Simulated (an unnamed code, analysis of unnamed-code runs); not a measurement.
# The complex V_F-V_F (F2 centre) in LiF (Fm-3m) at charge 0, part 2 of 2

How does the lattice of LiF (Fm-3m) respond to V_F-V_F (F2 centre) at charge 0, and which states lie at the filling edge? The model is a cell of 64 host atoms with 2 F taken out.

unnamed code; plane-wave PAW DFT, r2SCAN; relaxation and single points of a defect supercell.

So far: The structure; Geometry, r2SCAN.

**3. Single point on the relaxed structure**

Level of this step: plane-wave PAW DFT, r2SCAN; single point of a neutral defect supercell on the structure relaxed with r2SCAN (unnamed code).

This run also reports how far each state near the gap is spread.

File q0.point/input.yaml:

```yaml
crystal:
  checkpoint: "../q0.relax_smeared.run"
  host: checkpoint
basis:
  ecutwfc: 500
  xc_grid: 2
hamiltonian:
  xc: r2scan
kpoints:
  mp_grid: { grid: [1, 1, 1] }
scf:
  occupations: { method: fermi_dirac, width: 0.01 }
  max_iter: 100
output:
  forces: true
  eigenvalues: true
  charged_corrections:
    epsilon: 2.09
    static_epsilon: 9.0
    defect_position: [0.25, 0.375, 0.375]
  eigenstates: { localisation: true }
  populations: true
  band_densities: [{ bands: [v1, v1] }, { bands: [c1, c1] }]
  write_density: true
  write_potential: true
  volumetric_format: npy
checkpoint:
  read: "../q0.relax_smeared.run"
  write: "../q0.point.run"
  compress: false
  write_wavefunctions: false
  write_every: 100000
```

Launch:

```
$ dft run input.yaml --threads 4 --pin off --max-ram 14131MiB --backend cpu --events-out ev --progress --plain --runs-dir out
```

Numbers of over 12 decimals in the logs are rounded to 6 here.

Output:

```text
[...]
crystal.checkpoint: the structure is that of <dir>, a `relax` run, at its step 6: its result, under r2scan at a charge of 0 e; 62 atoms read, 0 with a starting moment; crystal.structure_sha256 for this input is
[...]
Crystal: 62 atoms, lattice volume = 508.030 Å³
Basis set: ecut = 500 eV, 12965 PW (Γ), exchange–correlation on 120×120×120 points (8 copies of the dense FFT grid, shifted against one another)
Bands: 215, of which v1, the nominal top of the filled ones, is band 153 counted from 1 (152 counted from 0)
Symmetry: 1 space group operations
[...]
k-points: 1
[...]
SCF iter   1: F=—  HF=-30957.842600 eV  |F-HF|=—  |Δ(HF+E_count)|=         —  Δρ=1.02e-6  dr2=6.06e-9  dr2_τ=1.13e-9  ethr=6.25e-12  ⟨swp⟩=4.0  Hψ=516  notcnv=0
[...]
SCF iter   2: F=-30957.842600 eV  HF=-30957.842600 eV  |F-HF|=1.04e-9  |Δ(HF+E_count)|=   2.20e-9  Δρ=6.43e-7  dr2=2.44e-9  dr2_τ=1.49e-10  ethr=1.98e-12  ⟨swp⟩=5.0  Hψ=769  notcnv=0
SCF 1 converged in 2 iterations: F = -30957.842600 eV  dr2 = 2.44e-9
[...]
SCF converged after 2 iterations
Free energy (F): -30957.842600 eV
[...]
Internal energy: -30957.842600 eV  (E = F + TS)
E sigma→0 (E₀):  -30957.842600 eV
Fermi energy:    7.612289 eV
[...]
--- Forces (eV/Å), atoms counted from 1 ---
  atom   1  Li    -0.00039022    -0.00001124    -0.00037581
  atom   2  Li    -0.00015983    -0.00015053     0.00146993
  [... 8 atoms left out ...]
  atom  11  Li     0.00052588     0.00431318     0.00017932
  [... 1 atom left out ...]
  atom  13  F     -0.00015759    -0.00055896    -0.00101823
  [... 4 atoms left out ...]
  atom  18  Li     0.00005198     0.00097981    -0.00018981
  [... 1 atom left out ...]
  atom  20  F     -0.00174722    -0.00006712    -0.00189780
  [... 3 atoms left out ...]
  atom  24  Li     0.00191719     0.00048717     0.00092934
  [... 7 atoms left out ...]
  atom  32  Li     0.00128361     0.00006561     0.00056259
  [... 11 atoms left out ...]
  atom  44  F      0.00034427    -0.00245015    -0.00015552
  [... 6 atoms left out ...]
  atom  51  F     -0.00045976     0.00039129    -0.00089156
  [... 3 atoms left out ...]
  atom  55  Li    -0.00125994    -0.00008475     0.00148927
  [... 7 atoms left out ...]
  max |Σ_I F_I| component: 6.82e-3 eV/Å
--- Band table (eV) ---
[...]
--- Löwdin populations: 62 sites ---
  site symbol       q [e]
     0     Li      2.2075
     1     Li      2.2792
  [... 8 atoms left out ...]
    10     Li      2.5036
  [... 1 atom left out ...]
    12      F      7.7534
  [... 4 atoms left out ...]
    17     Li      2.5040
  [... 1 atom left out ...]
    19      F      7.7534
  [... 3 atoms left out ...]
    23     Li      2.2786
  [... 7 atoms left out ...]
    31     Li      2.2792
  [... 11 atoms left out ...]
    43      F      7.7534
  [... 6 atoms left out ...]
    50      F      7.7534
  [... 3 atoms left out ...]
    54     Li      2.2786
  [... 7 atoms left out ...]
  spilling = 0.006448 (of n_electrons = 306.000000)
--- Band densities, each state counted as filled ---
  window                                       electrons  max residual (eV)  cut levels
  bands: [v1, v1]                               2.000000             1.1e-9           0
  bands: [c1, c1]                               2.000000             2.6e-5           0
```

It took 4.8 s on 4 threads of Arm Neoverse V1, shared host; peak memory 0.78 GiB; 17 s of CPU time.

From eigenstates.tsv, first k-point; energies on the run's zero. The participation number counts the atoms that a state is spread over, of 62; bands count from 0.

```tsv
spin	band	energy (eV)	occupation	participation	largest share on	share
both	147	0.071	2.00	17.5	F12	0.07
both	148	0.072	2.00	17.3	F44	0.09
both	149	0.216	2.00	30.7	F38	0.06
both	150	0.227	2.00	29.3	F12	0.05
both	151	0.228	2.00	30.3	F45	0.05
both	152	6.907	2.00	11.0	Li11	0.17
both	153	8.318	0.00	14.7	Li18	0.09
both	154	10.958	0.00	57.6	Li11	0.03
both	155	11.832	0.00	20.8	Li2	0.08
both	156	11.928	0.00	30.9	Li4	0.06
both	157	12.191	0.00	25.0	Li18	0.10
```

Under r2SCAN at the zone centre alone, the highest filled state is spread over 11 of 62 atoms, and the lowest empty one, 1.41 eV above it, is spread over 15 of 62 atoms.

Valence electrons by atom (Löwdin), nearest atoms first, with the excess over far atoms of the same element, which can also hold differences between inequivalent host sites (the log counts sites from 0):

```tsv
atom	distance from the centre (Å)	electrons	excess
Li11	1.53	2.504	0.295
Li18	1.54	2.504	0.295
Li55	2.42	2.279	0.070
Li24	2.43	2.279	0.070
Li32	2.43	2.279	0.071
Li2	2.44	2.279	0.071
F44	2.55	7.753	0.011
F51	2.56	7.753	0.011
```

Smooth density of the highest filled band in the bc plane at fractional x = 0.250, through the centre, with atoms of Li and F within 0.45 Å of it.

Values in Å⁻³, 12 rows by 16 columns, each cell a mean:
```
0.00 0.00 0.00 0.00 0.00 0.00 0.00 0.00 0.01 0.00 0.00 0.00 0.00 0.00 0.00 0.00
0.00 0.00 0.00 0.00 0.00 0.00 0.00 0.00 0.00 0.00 0.00 0.00 0.00 0.00 0.00 0.00
0.00 0.00 0.00 0.01 0.01 0.00 0.00 0.00 0.00 0.00 0.00 0.01 0.00 0.00 0.00 0.00
0.00 0.00 0.00 0.00 0.01 0.00 0.01 0.01 0.01 0.01 0.00 0.01 0.01 0.00 0.00 0.00
0.00 0.00 0.00 0.00 0.00 0.01 0.03 0.04 0.04 0.03 0.01 0.00 0.00 0.00 0.00 0.00
0.01 0.00 0.00 0.03 0.01 0.03 0.07 0.08 0.07 0.05 0.03 0.01 0.00 0.00 0.00 0.01
0.01 0.00 0.01 0.02 0.04 0.08 0.10 0.10 0.08 0.05 0.03 0.01 0.00 0.00 0.00 0.00
0.00 0.01 0.03 0.06 0.09 0.10 0.10 0.09 0.06 0.03 0.01 0.00 0.00 0.00 0.00 0.00
0.00 0.02 0.05 0.07 0.09 0.09 0.08 0.04 0.02 0.01 0.00 0.01 0.01 0.00 0.00 0.00
0.00 0.02 0.04 0.06 0.07 0.06 0.04 0.01 0.02 0.01 0.00 0.00 0.01 0.00 0.00 0.00
0.00 0.01 0.02 0.03 0.03 0.03 0.01 0.00 0.00 0.00 0.00 0.00 0.00 0.00 0.00 0.00
0.02 0.00 0.00 0.01 0.01 0.00 0.00 0.01 0.01 0.00 0.00 0.00 0.00 0.00 0.00 0.00
```
Columns run along b (8.0 Å), rows up along c (8.0 Å). Atoms in or near the plane, at fractional coordinates: Li at (0.99, 0.25), Li at (0.25, 0.99), F at (0.00, 0.00), Li at (0.00, 0.75), Li at (0.24, 0.51), F at (0.00, 0.50), F at (0.25, 0.75), Li at (0.51, 0.24), Li at (0.75, 0.00), F at (0.50, 0.00), F at (0.75, 0.25), Li at (0.50, 0.76), Li at (0.76, 0.50), F at (0.75, 0.75).

Smooth density of the lowest empty band in the bc plane at fractional x = 0.250, through the centre, with atoms of Li and F within 0.45 Å of it.

Ten steps, logarithmic in the rise over the least value, from '_' (0.00 Å⁻³) to '@' (0.10 Å⁻³), each cell a mean:
```
++--..__--**++..__::======::..________..==##
::__....--==--..______::--::..__________::==
____..::----..______..----::..____..______..
____..::----______..--==--....__::==::______
____..::======::__..++**--__..--++##==..____
______....##%%==..--====--::..##%%++::______
________..++++::++**####**++--==##--________
__________..::++##%%%%%%%%##**--............
..________::++**%%%%@@@@@@%%##++::__..::::::
::..______--**##%%@@@@@@@@@@%%**----------==
##++..::----++**%%@@@@@@@@@@%%##==**==--::==
%%++::++**++..==**%%@@@@@@@@%%##==++--..__==
==::++**##**==::==**%%@@@@%%%%**--....____::
..++##%%%%%%**==::==**%%%%%%##++..__________
--**%%%%@@@@%%**==::==**##**++::==::____....
==##%%@@@@@@@@%%**==..++**++::++%%==__..--++
==##%%@@@@@@@@@@%%**++----::..++##==::--==**
::**%%@@@@@@@@@@%%##**--______....==--------
::++##%%@@@@@@%%%%**++::________..::::::..__
::--++##%%%%%%%%##++::..__________..........
##==--++**####**++::++++..________________--
%%##::::::====--..==%%##::..____________::++
```
Columns run along b (8.0 Å), rows up along c (8.0 Å). Atoms in or near the plane, at fractional coordinates: Li at (0.99, 0.25), Li at (0.25, 0.99), F at (0.00, 0.00), Li at (0.00, 0.75), Li at (0.24, 0.51), F at (0.00, 0.50), F at (0.25, 0.75), Li at (0.51, 0.24), Li at (0.75, 0.00), F at (0.50, 0.00), F at (0.75, 0.25), Li at (0.50, 0.76), Li at (0.76, 0.50), F at (0.75, 0.75).

Electrostatic potential energy in the bc plane at fractional x = 0.250, through the centre, with atoms of Li and F within 0.45 Å of it. With pseudopotentials it is smooth inside the atoms' cores, unlike the true potential.

Ten even steps from '0' (-39 eV) to '9' (10 eV), each cell a mean:
```
0388523686103885236871
5898766899658997668997
8999988999888999889998
6789856898657898569986
2588301686325883016863
1488200586214882005862
4689523898557895238975
8899888999888999889998
8998878999999998888998
2588535899999987457883
0287313799999985125850
0388535899999985236861
5899878999999998668996
8999999999999999889998
6899999999878998568986
2589999998535883016863
1589999997313782005862
4789999998535885237975
8899999999878899889988
8999888999888998888998
2598755898325986457983
0288412686002884126860
```
Columns run along b (8.0 Å; values clipped at the 3rd and 97th percentile), rows up along c (8.0 Å). Atoms in or near the plane, at fractional coordinates: Li at (0.99, 0.25), Li at (0.25, 0.99), F at (0.00, 0.00), Li at (0.00, 0.75), Li at (0.24, 0.51), F at (0.00, 0.50), F at (0.25, 0.75), Li at (0.51, 0.24), Li at (0.75, 0.00), F at (0.50, 0.00), F at (0.75, 0.25), Li at (0.50, 0.76), Li at (0.76, 0.50), F at (0.75, 0.75).

From the caveats of place-levels on the r2SCAN run of this state at the zone centre alone, each cut to its opening words:

- charge 0: its only k-point is the zone centre, where a defect's energies can be off by tenths of an eV or more
- charge 0: its displacements don't fall off away from the defect: farther atoms stand 0.027 Å off the host's places

**4. Results**

```json
{
 "charge": "0",
 "total moment": "none, the run has no spin polarisation",
 "energy gained in the first finished relaxation of this state as set up": "0.55 eV, from the randomly displaced start",
 "largest displacement from the ideal sites": "0.13 Å",
 "atoms nearest to the centre": "Li 1.53, Li 1.54, Li 2.42, Li 2.43, Li 2.43, Li 2.44 Å",
 "highest filled state at the first k-point": "spread over 11 of 62 atoms",
 "lowest empty state at the first k-point": "1.41 eV above it, spread over 15 of 62 atoms"
}
```

In words: At charge 0 the cell relaxes by 0.55 eV from its start (a figure that depends in part on that start) in its first finished relaxation; after the last one (r2SCAN) atoms stand up to 0.13 Å from the ideal sites; at the first k-point the highest filled state is spread over 11 of 62 atoms and the lowest empty one lies 1.41 eV above it. place-levels (r2SCAN) holds charge 0 at 0 μB (lowest) and 2 μB (0.05 eV over the lowest), and puts (+1/0) at 6.84 eV above the valence top, with a gap of 10.33 eV. The energy fell by 0.551 eV from the randomly displaced start; against the sites as typed, Li11 ends farthest off, by 0.13 Å, once the mean shift is taken out. What this leaves open: sampling at the zone centre alone can move energies of charged and open-shell states by tenths of an eV or more in cells of this size; the images are only 8.0 Å apart; r2SCAN makes the gap too small and tends to spread out bound carriers.

[Logs are printed without paths, hosts, clocks, repeated set-up lines and the standing remarks that a program may print on its own settings, such as how far it seeks lower states.]

[Hosts, paths, dates, database ids (printed as entryN), source tags and the programs' standing remarks are cut or masked in the printed files.]

[A defect's name tells the site on which it was built; relaxed atoms can leave that site.]

[For some hosts the program warned that the k-mesh of the response run may be too coarse for force constants and the static dielectric constant; such warnings are not shown here.]
